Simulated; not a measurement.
# Monolayer Mg2Al2Se5: surface electronic structure, part 2 of 3

Wanted: the bands by layer, the work function or ionisation potential, and valence spectra of monolayer Mg2Al2Se5.

DFT, LDA, plane-wave PAW, default files, scalar-relativistic.

So far, gap on the k-mesh (eV): step 2 (the crystal that the slab is cut from) 1.03.

**3. Relaxing the atoms**

System of this step: Mg2Al2Se5. The cell holds 9 atoms: 5 Se, 2 Al and 2 Mg. Cell: a = 3.887 Å, b = 3.887 Å, c = 27.685 Å, α = 90.0°, β = 90.0°, γ = 120.0°. It derives from Mg2Al2Se5. How the cell was made: sheets cut from a layered crystal; 1 sheet. Regions: L1, 1 atom (1 Se); L2, 1 atom (1 Al); L3, 1 atom (1 Se); mid, 1 atom (1 Se); rest, 5 atoms (2 Mg, 2 Se and 1 Al). Vacuum lies along c.

The cut or typed positions aren't at rest, and spectra shift with geometry, so the relaxation comes first. A dispersion term is on. Its parameters are those fitted for PBE, a rough choice beside LDA, which binds strongly by itself.

File input.yaml:

```yaml
crystal:
  lattice:
    - [3.88728642, 0.0, 0.0]
    - [-1.94364321, 3.366488791, 0.0]
    - [0.0, 0.0, 27.6849024961]
  atoms:
    - { symbol: Se, position: [0.333333333, 0.666666667, 0.729094224] }
    - { symbol: Al, position: [0.666666667, 0.333333333, 0.691197953] }
    - { symbol: Se, position: [0.666666667, 0.333333333, 0.60860585] }
    - { symbol: Mg, position: [0.333333333, 0.666666667, 0.557136971] }
    - { symbol: Se, position: [0.0, 0.0, 0.5] }
    - { symbol: Mg, position: [0.666666667, 0.333333333, 0.442863029] }
    - { symbol: Se, position: [0.333333333, 0.666666667, 0.39139415] }
    - { symbol: Al, position: [0.333333333, 0.666666667, 0.308802047] }
    - { symbol: Se, position: [0.666666667, 0.333333333, 0.270905776] }
kpoints:
  mp_grid: { grid: [6, 6, 1] }
scf:
  occupations: { method: fermi_dirac, width: 0.02 }
  n_extra_bands: 9
hamiltonian:
  xc: lda
  pseudopotentials: { kind: paw }
  dispersion: d3bj
output:
  forces: true
  write_potential: true
  volumetric_format: []
relax:
  f_tol: 0.03
  max_steps: 45
```

Run with:

```console
$ dft run input.yaml --threads 2 --pin off --max-ram 6144MiB --backend cpu --events-out ev --progress --plain --runs-dir out
```

Numbers of over 12 decimals in the logs are rounded to 6 here.

What it wrote:

```text
Warning: the engine holds no damping parameters fitted to this dispersion correction and functional, so the run takes those fitted to pbe (hamiltonian.dispersion, under Limitations)
[...]
Crystal: 9 atoms, lattice volume = 362.299 Å³
Basis set: ecut = 420 eV, 7161 PW (Γ)
Bands: 62, of which v1, the nominal top of the filled ones, is band 53 counted from 1 (52 counted from 0)
Symmetry: 12 space group operations
[...]
k-points: 7 of 36
[...]
SCF iter   1: F=—  HF=-31756.996798 eV  |F-HF|=—  |Δ(HF+E_count)|=         —  Δρ=3.74e-3  dr2=9.47e-2  ethr=1.77e-3  ⟨swp⟩=8.9  Hψ=1796  notcnv=0  defer=1
[...]
SCF iter   6: F=-31756.974355 eV  HF=-31756.974354 eV  |F-HF|=6.46e-7  |Δ(HF+E_count)|=   2.26e-6  Δρ=1.69e-5  dr2=1.17e-6  ethr=1.18e-8  ⟨swp⟩=9.1  Hψ=3344  notcnv=0
SCF 1 converged in 6 iterations: F = -31756.974355 eV  dr2 = 1.17e-6
[...]
relax step   1: F+E_penalty+E_count = -31756.97435471 eV  Δ(F+E_penalty+E_count) = +0.000e0 eV  max|allowed force component| = 2.262e-1 eV/Å  Δτ_max = 0.0000 Å  (6 SCF iters, dr2 threshold 2.25e-5 eV, accepted)
[...]
iter 1 solved again at ethr=2.77e-4 eV; its pass at ethr=3.10e-3 eV (dr2=2.93e-1 eV) is discarded
[...]
SCF iter   6: F=-31757.051144 eV  HF=-31757.051144 eV  |F-HF|=2.09e-7  |Δ(HF+E_count)|=   6.18e-6  Δρ=2.67e-5  dr2=2.75e-6  ethr=3.02e-9  ⟨swp⟩=9.7  Hψ=3500  notcnv=0
SCF 2 converged in 6 iterations: F = -31757.051144 eV  dr2 = 2.75e-6
relax step   2: F+E_penalty+E_count = -31757.05114419 eV  Δ(F+E_penalty+E_count) = -7.679e-2 eV  max|allowed force component| = 1.433e-1 eV/Å  Δτ_max = 0.1944 Å  (6 SCF iters, dr2 threshold 3.20e-6 eV, accepted)
SCF iter   1: F=—  HF=-31757.054857 eV  |F-HF|=—  |Δ(HF+E_count)|=         —  Δρ=7.49e-4  dr2=3.23e-3  ethr=2.40e-5  ⟨swp⟩=4.1  Hψ=784  notcnv=0  defer=29
[...]
SCF iter   5: F=-31757.054038 eV  HF=-31757.054038 eV  |F-HF|=1.81e-7  |Δ(HF+E_count)|=   3.55e-6  Δρ=1.20e-5  dr2=4.42e-7  ethr=1.21e-9  ⟨swp⟩=9.0  Hψ=3299  notcnv=0
SCF 3 converged in 5 iterations: F = -31757.054038 eV  dr2 = 4.42e-7
relax step   3: F+E_penalty+E_count = -31757.05403805 eV  Δ(F+E_penalty+E_count) = -2.894e-3 eV  max|allowed force component| = 2.986e-2 eV/Å  Δτ_max = 0.0207 Å  (5 SCF iters, dr2 threshold 1.28e-6 eV, accepted)
[...]
SCF iter   3: F=-31757.054038 eV  HF=-31757.054038 eV  |F-HF|=1.86e-8  |Δ(HF+E_count)|=   1.36e-8  Δρ=2.52e-6  dr2=4.08e-8  ethr=9.43e-11  ⟨swp⟩=8.7  Hψ=2608  notcnv=0
SCF 4 converged in 3 iterations: F = -31757.054038 eV  dr2 = 4.08e-8
relax step   4: F+E_penalty+E_count = -31757.05403818 eV  Δ(F+E_penalty+E_count) = -1.283e-7 eV  max|allowed force component| = 2.983e-2 eV/Å  Δτ_max = 0.0000 Å  (3 SCF iters, accepted)
NSCF: frozen V_eff on 7 k-points
the band table was solved once a step of the walk had ended and its energy, with any forces and stress, was formed, with the checks that follow a solve (2252 applications of the Hamiltonian). They found nothing against the state; the energy, forces and stress were not computed again (output.eigenvalues in the input reference)
WARN: The output density's exchange-correlation potential varies sharply where the density is thin. Do not read a vacuum level from v_tot or v_xc, or from such a field of the output density. On a cell that repeats whose density bears no net charge and no dipole along the vacuum's axis use v_es (v_loc + v_h of the components); under efield.dipole_correction with no amplitude use v_es + v_field, which holds any externa [...]
SCF converged after 3 iterations
Free energy (F): -31757.054038 eV
[...]
Internal energy: -31757.054038 eV  (E = F + TS)
E sigma→0 (E₀):  -31757.054038 eV
Fermi energy:    2.027280 eV
[...]
--- Forces (eV/Å), atoms counted from 1 ---
  atom   1  Se     0.00000000    -0.00000000     0.00934259
  atom   2  Al    -0.00000000     0.00000000    -0.02982910
  atom   3  Se     0.00000000     0.00000000     0.01903331
  atom   4  Mg     0.00000000    -0.00000000     0.00047883
  atom   5  Se    -0.00000000     0.00000000     0.00000000
  atom   6  Mg    -0.00000000     0.00000000    -0.00047883
  atom   7  Se    -0.00000000    -0.00000000    -0.01903331
  atom   8  Al    -0.00000000    -0.00000000     0.02982910
  atom   9  Se     0.00000000     0.00000000    -0.00934259
  max |Σ_I F_I| component: 2.31e-17 eV/Å
--- Band table (eV; the first three rows and the last of 7) ---
  k-point 0: bands = [... 49 lower, 1.0931, 1.0931, 1.3776, 1.3776, 2.6605, 2.8442, 4.7777, 5.3735, ... 5 higher]
  k-point 1: bands = [... 49 lower, 0.4678, 0.7688, 0.8995, 1.3163, 3.7290, 3.8302, 5.2081, 5.2663, ... 5 higher]
  k-point 2: bands = [... 49 lower, -0.1373, 0.4903, 0.5302, 1.0740, 3.3157, 3.4172, 4.5429, 5.0002, ... 5 higher]
  k-point 6: bands = [... 49 lower, -1.0278, -0.2819, -0.2819, 0.6404, 4.6888, 4.9194, 4.9194, 5.0266, ... 5 higher]
--- Relaxed structure (4 steps of the walk, 4 accepted, 0 SCFs on fresh bases) ---
  F+E_penalty+E_count = -31757.05403818 eV   max|allowed force component| = 2.983e-2 eV/Å
  atoms:
    - { symbol: Se, position: [0.333333, 0.666667, 0.722250] }
    - { symbol: Al, position: [0.666667, 0.333333, 0.685315] }
    - { symbol: Se, position: [0.666667, 0.333333, 0.603284] }
    - { symbol: Mg, position: [0.333333, 0.666667, 0.555066] }
    - { symbol: Se, position: [0, 0, 0.5] }
    - { symbol: Mg, position: [0.666667, 0.333333, 0.444934] }
    - { symbol: Se, position: [0.333333, 0.666667, 0.396716] }
    - { symbol: Al, position: [0.333333, 0.666667, 0.314685] }
    - { symbol: Se, position: [0.666667, 0.333333, 0.277750] }
```

The job ended after 14 s (2 threads of Arm Neoverse V1, shared host; peak memory 0.64 GiB).

Relaxation path:

| step | energy less that of the first step (eV) | largest force component (eV/Å) |
| --- | --- | --- |
| 1 | 0.0000 | 0.2262 |
| 2 | -0.0768 | 0.1433 |
| 3 | -0.0797 | 0.0299 |
| 4 | -0.0797 | 0.0298 |

Forces are held to the 12 operations that the run works with; a distortion that breaks them can't arise in this run.

The atoms that moved most (Å):

| atom | dx | dy | dz | length |
| --- | --- | --- | --- | --- |
| Se9 | 0.000 | 0.000 | 0.189 | 0.189 |
| Se1 | 0.000 | 0.000 | -0.189 | 0.189 |
| Al2 | 0.000 | 0.000 | -0.163 | 0.163 |
| Al8 | 0.000 | 0.000 | 0.163 | 0.163 |
| Se7 | 0.000 | 0.000 | 0.147 | 0.147 |
| Se3 | 0.000 | 0.000 | -0.147 | 0.147 |
| Mg6 | 0.000 | 0.000 | 0.057 | 0.057 |
| Mg4 | 0.000 | 0.000 | -0.057 | 0.057 |

Final coordinates:

```cif
data_structure
_symmetry_space_group_name_H-M 'P 1'
_symmetry_Int_Tables_number 1
_cell_length_a 3.8873
_cell_length_b 3.8873
_cell_length_c 27.6849
_cell_angle_alpha 90.000
_cell_angle_beta 90.000
_cell_angle_gamma 120.000
_cell_volume 362.30
loop_
_atom_site_label
_atom_site_type_symbol
_atom_site_fract_x
_atom_site_fract_y
_atom_site_fract_z
_atom_site_occupancy
Se1 Se 0.33333 0.66667 0.72225 1
Al2 Al 0.66667 0.33333 0.68531 1
Se3 Se 0.66667 0.33333 0.60328 1
Mg4 Mg 0.33333 0.66667 0.55507 1
Se5 Se 0.00000 0.00000 0.50000 1
Mg6 Mg 0.66667 0.33333 0.44493 1
Se7 Se 0.33333 0.66667 0.39672 1
Al8 Al 0.33333 0.66667 0.31469 1
Se9 Se 0.66667 0.33333 0.27775 1
```

Numbers from this step:

* free energy: -31757.0540 eV
* Fermi energy: 2.027 eV
* gap on the k-mesh: 1.283 eV
* ionisation potential, upper face: 5.261 eV
* upper vacuum level less the lowest empty level (Kohn–Sham affinity): 3.978 eV
* ionisation potential, lower face: 5.261 eV

The relaxation ends 8.9 meV an atom lower, with a largest force component of 0.030 eV/Å.

**4. Layer-resolved bands, DOS and potential**

The main run: bands along the zone's path, the projected DOS and the planar potential.

File input.yaml:

```yaml
crystal:
  lattice:
    - [3.8872864197, 0.0, 0.0]
    - [-1.9436432099, 3.3664887913, 0.0]
    - [0.0, 0.0, 27.6849024961]
  atoms:
    - { symbol: Se, position: [0.3333333333, 0.6666666667, 0.7222498329] }
    - { symbol: Al, position: [0.6666666667, 0.3333333333, 0.6853147852] }
    - { symbol: Se, position: [0.6666666667, 0.3333333333, 0.6032835994] }
    - { symbol: Mg, position: [0.3333333333, 0.6666666667, 0.5550659059] }
    - { symbol: Se, position: [0.0, 0.0, 0.5] }
    - { symbol: Mg, position: [0.6666666667, 0.3333333333, 0.4449340941] }
    - { symbol: Se, position: [0.3333333333, 0.6666666667, 0.3967164006] }
    - { symbol: Al, position: [0.3333333333, 0.6666666667, 0.3146852148] }
    - { symbol: Se, position: [0.6666666667, 0.3333333333, 0.2777501671] }
kpoints:
  mp_grid: { grid: [12, 12, 1] }
scf:
  occupations: { method: fermi_dirac, width: 0.02 }
  n_extra_bands: 12
hamiltonian:
  xc: lda
  pseudopotentials: { kind: paw }
output:
  forces: true
  write_potential: true
  volumetric_format: []
  efg: { contact_densities: true }
  dos:
    projected: true
    de: 0.05
    e_range: [-30, 12]
    method: { smearing: { sigma: 0.12, scheme: gaussian } }
  eigenstates:
    kpoints:
      - [0.33333333, 0.33333333, 0.0]
      - [0.31666667, 0.31666667, 0.0]
      - [0.3, 0.3, 0.0]
      - [0.28333333, 0.28333333, 0.0]
      - [0.26666667, 0.26666667, 0.0]
      - [0.25, 0.25, 0.0]
      # [... 40 more points ...]
      - [0.36666667, 0.26666667, 0.0]
      - [0.35, 0.3, 0.0]
    e_range: [-8.0, 6.0]
    unfold:
      supercell_matrix: [[1, 0, 0], [0, 1, 0], [0, 0, 1]]
      layers:
        axis: 3
        edges: [0.133267, 0.355701, 0.422049, 0.577951, 0.644299, 0.866732]
```

What it wrote:

```text
[...]
Crystal: 9 atoms, lattice volume = 362.299 Å³
Basis set: ecut = 420 eV, 7161 PW (Γ)
Bands: 65, of which v1, the nominal top of the filled ones, is band 53 counted from 1 (52 counted from 0)
Symmetry: 12 space group operations
[...]
k-points: 19 of 144
[...]
SCF iter   1: F=—  HF=-31754.380569 eV  |F-HF|=—  |Δ(HF+E_count)|=         —  Δρ=3.83e-3  dr2=1.16e-1  ethr=1.77e-3  ⟨swp⟩=8.5  Hψ=5268  notcnv=0  defer=5
[...]
SCF iter   8: F=-31754.354102 eV  HF=-31754.354102 eV  |F-HF|=1.03e-8  |Δ(HF+E_count)|=   4.25e-8  Δρ=1.81e-6  dr2=1.70e-8  ethr=9.43e-11  ⟨swp⟩=18.7  Hψ=9788  notcnv=0
SCF 1 converged in 8 iterations: F = -31754.354102 eV  dr2 = 1.70e-8
[...]
SCF converged after 8 iterations
Free energy (F): -31754.354102 eV
[...]
Internal energy: -31754.354102 eV  (E = F + TS)
E sigma→0 (E₀):  -31754.354102 eV
Fermi energy:    2.036563 eV
[...]
--- Forces (eV/Å), atoms counted from 1 ---
  atom   1  Se    -0.00000000    -0.00000000     0.11966756
  atom   2  Al     0.00000000     0.00000000     0.05083586
  atom   3  Se     0.00000000     0.00000000     0.04120020
  atom   4  Mg    -0.00000000    -0.00000000     0.01543831
  atom   5  Se     0.00000000     0.00000000     0.00000000
  atom   6  Mg     0.00000000     0.00000000    -0.01543831
  atom   7  Se    -0.00000000    -0.00000000    -0.04120020
  atom   8  Al    -0.00000000    -0.00000000    -0.05083586
  atom   9  Se     0.00000000     0.00000000    -0.11966756
  max |Σ_I F_I| component: 3.01e-17 eV/Å
[...]
atom   1  Se V_zz =   -17.393083   η = 0.0000   by run symmetry: allowed
            electrostatic potential = -4702.668775 V   contact ρ = 261621.759398 e/Å³
  atom   2  Al V_zz =    -2.406160   η = 0.0000   by run symmetry: allowed
            electrostatic potential = -1221.283352 V   contact ρ = 9984.611660 e/Å³
  atom   3  Se V_zz =   +18.010416   η = 0.0000   by run symmetry: allowed
            electrostatic potential = -4704.052946 V   contact ρ = 261615.351293 e/Å³
  atom   4  Mg V_zz =    +0.143153   η = 0.0000   by run symmetry: allowed
            electrostatic potential = -1095.280460 V   contact ρ = 7714.398935 e/Å³
  atom   5  Se V_zz =    -3.502562   η = 0.0000   by run symmetry: allowed
            electrostatic potential = -4704.206276 V   contact ρ = 261615.716101 e/Å³
  atom   6  Mg V_zz =    +0.143153   η = 0.0000   by run symmetry: allowed
            electrostatic potential = -1095.280460 V   contact ρ = 7714.398935 e/Å³
  atom   7  Se V_zz =   +18.010416   η = 0.0000   by run symmetry: allowed
            electrostatic potential = -4704.052946 V   contact ρ = 261615.351293 e/Å³
  atom   8  Al V_zz =    -2.406160   η = 0.0000   by run symmetry: allowed
            electrostatic potential = -1221.283352 V   contact ρ = 9984.611660 e/Å³
  atom   9  Se V_zz =   -17.393083   η = 0.0000   by run symmetry: allowed
            electrostatic potential = -4702.668775 V   contact ρ = 261621.759398 e/Å³
--- Band table (eV; the first three rows and the last of 19) ---
  k-point 0: bands = [... 49 lower, 1.0919, 1.0919, 1.3755, 1.3755, 2.6597, 2.8434, 4.7765, 5.3727, ... 8 higher]
  k-point 1: bands = [... 49 lower, 0.9013, 1.0419, 1.0829, 1.3691, 3.1196, 3.2498, 5.1349, 5.4260, ... 8 higher]
  k-point 2: bands = [... 49 lower, 0.4660, 0.7670, 0.8982, 1.3143, 3.7280, 3.8293, 5.2071, 5.2654, ... 8 higher]
  k-point 18: bands = [... 49 lower, -1.0294, -0.2836, -0.2836, 0.6385, 4.6880, 4.9185, 4.9185, 5.0257, ... 8 higher]
```

Elapsed: 50 s, on 2 threads; peak memory 1 GiB.

This step gave:

* free energy: -31754.3541 eV
* Fermi energy: 2.037 eV
* gap on the k-mesh: 1.284 eV
* share of occupied states in no projected shell: 0.0124 of the occupied states in the window
* ionisation potential, upper face: 5.264 eV
* upper vacuum level less the lowest empty level (Kohn–Sham affinity): 3.980 eV
* ionisation potential, lower face: 5.264 eV

A(k,E), total over k along the path and E. Zero: valence-band maximum.

Values in eV⁻¹, 12 rows by 16 columns, each cell a mean:
```
1.3 2.6 2.7 3.3 4.8 3.8 2.2 2.7 5.0 4.4 3.4 3.3 3.2 3.4 2.7 1.6
2.5 3.1 3.7 3.2 2.6 4.3 5.2 5.1 3.1 2.7 1.7 0.7 0.5 1.0 1.9 2.5
2.0 1.8 1.6 2.1 2.1 0.5 0.9 0.5 0.6 0.7 1.3 2.2 2.1 2.3 2.8 2.0
0.1 0.1 0.1 0.1 0.4 1.7 1.1 1.5 1.5 1.5 1.7 1.8 2.1 1.6 0.2 0.1
0.1 0.1 0.1 0.1 0.2 0.3 1.1 0.5 0.2 0.2 0.2 0.2 0.3 0.1 0.1 0.1
0.4 0.6 0.8 1.3 2.5 3.6 4.8 4.2 2.8 1.9 1.3 1.1 1.1 0.9 0.6 0.4
2.0 2.0 2.6 3.2 3.2 2.8 1.8 2.3 3.3 3.3 3.2 2.7 2.4 2.2 2.0 2.0
3.2 3.6 3.0 2.5 3.1 3.8 4.2 4.2 3.3 3.3 2.9 2.9 3.1 3.4 3.6 3.2
3.1 2.9 3.5 3.8 2.8 1.5 1.0 1.1 2.4 2.6 2.8 3.3 3.3 3.3 3.0 3.1
3.1 2.8 1.9 1.2 0.6 0.6 0.6 0.6 0.6 1.0 1.8 1.9 1.9 2.1 2.7 3.1
0.9 1.0 1.6 1.7 1.4 1.3 1.3 1.3 1.3 1.6 1.6 0.6 0.3 0.3 0.5 0.9
1.1 0.9 0.3 0.1 0.1 0.1 0.1 0.1 0.1 0.1 0.2 1.3 1.6 1.6 1.5 1.1
```
Columns: k along the path (Å⁻¹) from 0 to 2.55; rows upwards: E (eV) from -7.04 to 5.62.

A(k,E), top over k along the path and E. Zero: valence-band maximum.

Values in eV⁻¹, 12 rows by 16 columns, each cell a mean:
```
0.39 0.96 0.81 0.91 1.33 1.08 0.59 0.74 1.61 1.58 0.96 0.75 0.68 0.85 0.81 0.53
0.79 1.08 1.44 1.21 0.93 1.44 1.81 1.72 1.00 0.70 0.43 0.14 0.09 0.17 0.57 0.79
0.66 0.61 0.58 0.90 0.92 0.16 0.15 0.12 0.25 0.24 0.33 0.57 0.54 0.75 1.03 0.68
0.03 0.03 0.03 0.04 0.15 0.73 0.46 0.67 0.66 0.65 0.76 0.78 0.84 0.64 0.06 0.03
0.02 0.02 0.02 0.02 0.03 0.07 0.39 0.17 0.04 0.03 0.04 0.07 0.09 0.04 0.02 0.02
0.04 0.05 0.07 0.09 0.13 0.17 0.19 0.19 0.15 0.10 0.07 0.06 0.06 0.06 0.05 0.04
0.32 0.26 0.28 0.32 0.31 0.25 0.30 0.26 0.27 0.34 0.31 0.22 0.18 0.20 0.25 0.32
0.61 0.65 0.51 0.48 1.00 1.64 1.85 1.84 1.24 1.02 0.84 0.77 0.80 0.74 0.70 0.61
0.40 0.50 1.02 1.23 1.04 0.54 0.30 0.34 0.91 0.78 0.81 1.04 1.03 0.99 0.55 0.41
0.87 0.81 0.45 0.34 0.21 0.20 0.18 0.19 0.20 0.32 0.33 0.21 0.20 0.28 0.73 0.86
0.40 0.44 0.69 0.63 0.41 0.31 0.32 0.31 0.34 0.54 0.67 0.25 0.09 0.10 0.19 0.38
0.49 0.40 0.11 0.03 0.02 0.02 0.02 0.02 0.02 0.02 0.09 0.58 0.74 0.73 0.65 0.51
```
Columns: k along the path (Å⁻¹) from 0 to 2.55; rows upwards: E (eV) from -7.04 to 5.62.

A(k,E), middle over k along the path and E. Zero: valence-band maximum.

Ten even steps from '0' (0.01 eV⁻¹) to '9' (2.29 eV⁻¹), each cell a mean:
```
001444456410001222233444443110
322112344421011331112222223323
112211222333233345410000013211
332223110123333112344321331233
111100000000100000012233211111
000000000000000000000122211000
000000000000000000000000000000
000000000000000000000000000000
000000000000000000000000000000
000000000134543221100000000000
111222356679997544333333322111
222234555786468877544444433322
333333445410001333565544321233
333454431111111122212333465433
244321232100000122222222223432
543333322222222222221111223345
765555320000000001354322222357
123210000000000000013444445431
000000012211111121000011100000
000000000011111100000000000000
000000000000000000000000000000
000000000000000000000000000000
```
Columns: k along the path (Å⁻¹) from 0 to 2.55; rows upwards: E (eV) from -7.04 to 5.62.

Peaks of A(k,E) at the labelled points: for each region the eleven nearest the zero at most, each over 6 % of that point's highest, and the highest may be left out; weight and spread sum the levels within three half widths or 0.3 eV, so near peaks share levels. Peaks of the spectral function, the first 40 of 93 rows:

| point | weight on | E (eV) | A (1/eV) | weight near the peak | rms spread of levels (eV) |
| --- | --- | --- | --- | --- | --- |
| K | total | -6.06 | 6.416 | 2 | 0 |
| K | total | -4.68 | 6.564 | 2 | 0.005 |
| K | total | -4.04 | 6.71 | 2 | 0 |
| K | total | -3.26 | 9.316 | 3 | 0.025 |
| K | total | -2.42 | 9.578 | 3 | 0.017 |
| K | total | -1.66 | 6.634 | 2 | 0 |
| K | total | -0.74 | 3.33 | 1 | 0 |
| K | total | 3.32 | 4.572 | 3 | 0.109 |
| K | total | 3.56 | 8.471 | 4 | 0.123 |
| K | total | 4.64 | 6.532 | 2 | 0 |
| K | top | -6.06 | 2.88 | 0.902 | 0 |
| K | top | -4.68 | 3.032 | 0.952 | 0.005 |
| K | top | -4.04 | 0.446 | 0.107 | 0 |
| K | top | -3.26 | 1.229 | 0.378 | 0.015 |
| K | top | -2.4 | 1.874 | 0.582 | 0.01 |
| K | top | -1.66 | 1.381 | 0.419 | 0 |
| K | top | 3.32 | 1.625 | 0.973 | 0.112 |
| K | top | 3.56 | 2.726 | 1.36 | 0.13 |
| K | top | 4.64 | 1.588 | 0.479 | 0 |
| K | middle | -6.06 | 0.288 | 0.085 | 0 |
| K | middle | -4.04 | 4.176 | 1.299 | 0 |
| K | middle | -3.28 | 2.708 | 0.871 | 0.026 |
| K | middle | -2.42 | 2.441 | 0.758 | 0.014 |
| K | middle | -1.66 | 1.678 | 0.501 | 0 |
| K | middle | -0.74 | 1.811 | 0.557 | 0 |
| K | middle | 3.54 | 1.944 | 0.743 | 0.094 |
| K | middle | 4.64 | 2.111 | 0.655 | 0 |
| Γ | total | -3.2 | 3.359 | 1 | 0 |
| Γ | total | -2.04 | 13.48 | 5 | 0.079 |
| Γ | total | -0.62 | 7.769 | 3 | 0.096 |
| Γ | total | -0.28 | 7.81 | 4 | 0.142 |
| Γ | total | 0 | 7.371 | 4 | 0.142 |
| Γ | total | 1.3 | 4.076 | 2 | 0.092 |
| Γ | total | 1.46 | 4.066 | 2 | 0.092 |
| Γ | total | 3.4 | 3.529 | 1 | 0 |
| Γ | total | 4.02 | 4.915 | 2 | 0.121 |
| Γ | total | 4.32 | 14.65 | 5 | 0.041 |
| Γ | total | 4.88 | 4.74 | 2 | 0.08 |
| Γ | top | -5.46 | 0.724 | 0.212 | 0 |
| Γ | top | -4.96 | 1.017 | 0.309 | 0 |

[end of part 2 of 3]

[Logs are printed without paths, hosts, clocks, repeated set-up lines and the standing remarks that a program may print on its own settings, such as how far it seeks lower states.]

[Hosts, paths, dates, database ids (printed as entryN), source tags and the programs' standing remarks are cut or masked in the printed files.]

[Maps of the electrostatic potential energy from the program leave out the sawtooth potential of an applied field or a dipole correction, so their vacuum need not be flat; work functions include it.]
